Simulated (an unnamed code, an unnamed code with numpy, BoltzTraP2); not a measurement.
# WS2 (Tungstenite): deformation potentials from strained cells, part 2 of 2

Wanted: volume and shear deformation potentials of WS2 (Tungstenite), with elastic constants from the same runs.

unnamed code; DFT PBEsol, scalar-relativistic, plane waves, PAW.

So far. Step 5 (Strained cell: uniform, -0.5 %): The pressure is -0.90 GPa.

The database entry behind the starting cell differs from later determinations by our own check (an axis about 1.4 % long against later determinations), so it need not match the best structure at ambient conditions.

### 8. Strained cell: along z, +0.5 %

A stretch along z gives the potentials and stresses for that axis.

The cell differs from the one that the last finished run ended in (a 3.164 → 3.180 Å, c 12.500 → 12.562 Å; other edges change by under 0.2 %).

input.yaml

```yaml
crystal:
  lattice:
    - [3.1800001247, 0.0, 0.0]
    - [-1.5900000623, 2.753960892, 0.0]
    - [0.0, 0.0, 12.5625]
  atoms:
    - { symbol: W, position: [0.3333333333, 0.6666666667, 0.25] }
    - { symbol: W, position: [0.6666666667, 0.3333333333, 0.75] }
    - { symbol: S, position: [0.3333333333, 0.6666666667, 0.625609959] }
    - { symbol: S, position: [0.6666666667, 0.3333333333, 0.125609959] }
    - { symbol: S, position: [0.3333333333, 0.6666666667, 0.874390041] }
    - { symbol: S, position: [0.6666666667, 0.3333333333, 0.374390041] }
kpoints:
  mp_grid: { grid: [9, 9, 2] }
hamiltonian:
  xc: pbesol
scf:
  occupations: { method: gaussian, width: 0.01 }
  n_extra_bands: 9
output:
  forces: true
  stress: true
  eigenvalues: true
  eigenstates:
    kpoints:
      - [-0.347888708, 0.173944354, 0.0]
      - [-0.173944354, -0.173944354, 0.0]
      - [-0.173944354, 0.347888708, 0.0]
      - [0.333333333, 0.333333333, 0.0]
      - [0.0, 0.0, 0.0]
  write_potential: true
  volumetric_format: npy
relax:
  adjacent_minimum: "off"
  f_tol: 0.002
  max_steps: 30
```

The run is started by

```
dft run input.yaml --threads 4 --pin off --max-ram 16384MiB --backend cpu --events-out ev --progress --plain --runs-dir out
```

Numbers of over 12 decimals in the logs are rounded to 6 here.

Log:

```text
[...]
Crystal: 6 atoms, lattice volume = 110.017 Å³
Basis set: ecut = 420 eV, 2153 PW (Γ), exchange–correlation on 48×48×180 points (8 copies of the dense FFT grid, shifted against one another)
Bands: 35, of which v1, the nominal top of the filled ones, is band 26 counted from 1 (25 counted from 0)
Symmetry: 24 space group operations
[...]
F+E_penalty+E_count = -24058.13665848 eV   max|allowed force component| = 2.531e-4 eV/Å
  atoms:
    - { symbol: W, position: [0.333333, 0.666667, 0.25] }
    - { symbol: W, position: [0.666667, 0.333333, 0.75] }
    - { symbol: S, position: [0.333333, 0.666667, 0.626210] }
    - { symbol: S, position: [0.666667, 0.333333, 0.126210] }
    - { symbol: S, position: [0.333333, 0.666667, 0.873790] }
    - { symbol: S, position: [0.666667, 0.333333, 0.373790] }
[key lines of the parts left out:]
SCF converged after 4 iterations
Free energy (F): -24058.136658 eV
Fermi energy:    11.640623 eV
P = ⅓ Tr σ = -1.9682 GPa (-19.682 kbar)
```

Run time: 2.4 s. Hardware: 4 threads of AMD EPYC 9R45, shared host; peak memory 0.61 GiB.

From the run's Fermi level; bands 1 to 26 are filled. Levels at the listed points:

| k1 | k2 | k3 | band 24 (eV) | band 25 (eV) | band 26 (eV) | band 27 (eV) | band 28 (eV) | band 29 (eV) |
| --- | --- | --- | --- | --- | --- | --- | --- | --- |
| -0.3479 | 0.1739 | 0 | -2.411 | -2.119 | -2.085 | 0.4688 | 1.227 | 1.506 |
| -0.1739 | -0.1739 | 0 | -2.411 | -2.119 | -2.085 | 0.4688 | 1.227 | 1.506 |
| -0.1739 | 0.3479 | 0 | -2.411 | -2.119 | -2.085 | 0.4688 | 1.227 | 1.506 |
| 0.3333 | 0.3333 | 0 | -3.444 | -1.316 | -1.153 | 0.5585 | 0.5585 | 1.613 |
| 0 | 0 | 0 | -2.144 | -1.658 | -0.5584 | 1.681 | 1.681 | 1.687 |

The relaxation ends 0.4 meV an atom lower, with a largest force component of 2.5e-4 eV/Å.

### 9. Strained cell: along z, -0.5 %

The same strain reversed: the difference of the two runs gives the linear term.

The cell differs from the one that the last finished run ended in (c 12.562 → 12.438 Å).

Changes to input.yaml since step 8:

```diff
@@ -4,3 +4,3 @@
     - [-1.5900000623, 2.753960892, 0.0]
-    - [0.0, 0.0, 12.5625]
+    - [0.0, 0.0, 12.4375]
   atoms:
```

Log:

```text
[...]
Crystal: 6 atoms, lattice volume = 108.923 Å³
Basis set: ecut = 420 eV, 2129 PW (Γ), exchange–correlation on 48×48×180 points (8 copies of the dense FFT grid, shifted against one another)
Bands: 35, of which v1, the nominal top of the filled ones, is band 26 counted from 1 (25 counted from 0)
Symmetry: 24 space group operations
[...]
F+E_penalty+E_count = -24058.13486380 eV   max|allowed force component| = 2.693e-4 eV/Å
  atoms:
    - { symbol: W, position: [0.333333, 0.666667, 0.250000] }
    - { symbol: W, position: [0.666667, 0.333333, 0.750000] }
    - { symbol: S, position: [0.333333, 0.666667, 0.625002] }
    - { symbol: S, position: [0.666667, 0.333333, 0.125002] }
    - { symbol: S, position: [0.333333, 0.666667, 0.874998] }
    - { symbol: S, position: [0.666667, 0.333333, 0.374998] }
[key lines of the parts left out:]
SCF converged after 4 iterations
Free energy (F): -24058.134864 eV
Fermi energy:    11.822000 eV
P = ⅓ Tr σ = -1.8684 GPa (-18.684 kbar)
```

It took 2.3 s on 4 threads; peak memory 0.61 GiB.

From the run's Fermi level; bands 1 to 26 are filled. Levels at the listed points:

| k1 | k2 | k3 | band 24 (eV) | band 25 (eV) | band 26 (eV) | band 27 (eV) | band 28 (eV) | band 29 (eV) |
| --- | --- | --- | --- | --- | --- | --- | --- | --- |
| -0.3479 | 0.1739 | 0 | -2.426 | -2.143 | -2.1 | 0.4369 | 1.229 | 1.483 |
| -0.1739 | -0.1739 | 0 | -2.426 | -2.143 | -2.1 | 0.4369 | 1.229 | 1.483 |
| -0.1739 | 0.3479 | 0 | -2.426 | -2.143 | -2.1 | 0.4369 | 1.229 | 1.483 |
| 0.3333 | 0.3333 | 0 | -3.444 | -1.344 | -1.164 | 0.5393 | 0.5393 | 1.554 |
| 0 | 0 | 0 | -2.079 | -1.683 | -0.5391 | 1.661 | 1.661 | 1.667 |

The relaxation ends 0.4 meV an atom lower, with a largest force component of 2.7e-4 eV/Å.

### 10. Deformation potentials

Levels of different cells share no zero. Differences between bands need none; single edges are taken against the potential at the nuclei and a deep semicore band.

This step: DFT PBEsol, scalar-relativistic, plane waves, PAW (unnamed code with numpy post-processing).

Numbers from this step:

* modulus for uniform scaling (Voigt): 66.1 GPa
* conduction volume potential: 4.006 eV, from the deepest semicore band
* valence volume potential: 2.508 eV, from the deepest semicore band
* longitudinal constants: 228.6, 228.6, 26.1 GPa, along x, y and z of the run's Cartesian frame, ions relaxed
* effective acoustic potentials: 3.88, 4.68 eV, electrons and holes, as the scattering model takes them: the volume part, with a shear part where a uniaxial potential or b and d were obtained; below cubic symmetry the r.m.s. over the strain directions that were run, each counted once
* bulk modulus: 22.9 GPa
* volume deformation potential of the gap: 1.498 eV, dE_gap/dlnV
* pressure coefficient of the gap: -187.2 meV/GPa

Central differences at +-0.005; hydro per unit volume strain; mean over a degenerate set; potential at the nuclei: smooth potential under a Gaussian of 0.2 Å, mean over atoms; neither reference gives absolute potentials. Deformation, by row:

| strain | band | point | kx (Å⁻¹) | ky (Å⁻¹) | kz (Å⁻¹) | dE/d(strain), from the electrostatic potential at the nuclei (eV) | the same from the deepest semicore band (eV) | lowest branch less the mean (eV) | highest branch less the mean (eV) |
| --- | --- | --- | --- | --- | --- | --- | --- | --- | --- |
| hydro | conduction | Γ-K 0.52 | -0.687 | 0 | 0 | 3.126 | 4.006 | - | - |
| hydro | conduction | K | -1.317 | 0 | 0 | -4.424 | -3.545 | 0 | 0 |
| hydro | valence | Γ | 0 | 0 | 0 | 1.628 | 2.508 | - | - |
| xx | conduction | Γ-K 0.52 | -0.687 | 0 | 0 | 4.683 | 5.919 | - | - |
| xx | conduction | Γ-K 0.52 | -0.344 | -0.595 | 0 | 3.676 | 4.911 | - | - |
| xx | conduction | K | -1.317 | 0 | 0 | -6.688 | -5.452 | -0.022 | 0.022 |
| xx | valence | Γ | 0 | 0 | 0 | 4.324 | 5.56 | - | - |
| zz | conduction | Γ-K 0.52 | -0.687 | 0 | 0 | 1.365 | 1.531 | - | - |
| zz | conduction | K | -1.317 | 0 | 0 | 0.108 | 0.274 | 0 | 0 |
| zz | valence | Γ | 0 | 0 | 0 | -3.75 | -3.584 | - | - |

One per cent more volume, by uniform scaling, moves the gap of 1.00 eV by +15 meV.

### 11. What came out

| Property | Result |
| --- | --- |
| modulus for uniform scaling (Voigt) | 66.1 GPa |
| conduction volume potential | 4.006 eV, from the deepest semicore band |
| valence volume potential | 2.508 eV, from the deepest semicore band |
| longitudinal constants | 228.6, 228.6, 26.1 GPa, along x, y and z of the run's Cartesian frame, ions relaxed |
| effective acoustic potentials | 3.88, 4.68 eV, electrons and holes, as the scattering model takes them: the volume part, with a shear part where a uniaxial potential or b and d were obtained; below cubic symmetry the r.m.s. over the strain directions that were run, each counted once |
| bulk modulus | 22.9 GPa |
| volume deformation potential of the gap | 1.498 eV, dE_gap/dlnV |
| pressure coefficient of the gap | -187.2 meV/GPa |

The gap changes by 1.50 eV per unit of uniform volume strain, and by -187 meV per GPa of hydrostatic pressure. Uniform shrinking of the cell narrows the gap. Pressure strains the axes unevenly, the soft one most, so the pressure coefficient follows from the strain along each axis and is not the volume potential over the bulk modulus. Differences between bands need no reference. Shifts of a single edge depend on the reference, and neither one used here is absolute. The order of the valleys is fragile: by their volume potentials in PBEsol the K valley drops below the Γ–K at 0.52 valley at a volume change of about +1.3 %. Spin–orbit coupling is left out, which can shift and split bands of the heavier elements. The cell is held at the given size, where this functional leaves a pressure of -1.9 GPa; gaps, masses and elastic constants belong to that cell. If the crystal is layered, the relaxed spacing and all that follows from it lack the dispersion forces that bind the layers. Below cubic symmetry pressure strains the axes unequally, so the pressure coefficient is built from the potentials along the axes and differs from −a/B.

[Launcher and loader lines and one remark on files are left out of these logs.]

[Logs are printed without paths, hosts, clocks, repeated set-up lines and the standing remarks that a program may print on its own settings, such as how far it seeks lower states.]

[Hosts, paths, dates, database ids (printed as entryN), source tags and the programs' standing remarks are cut or masked in the printed files.]
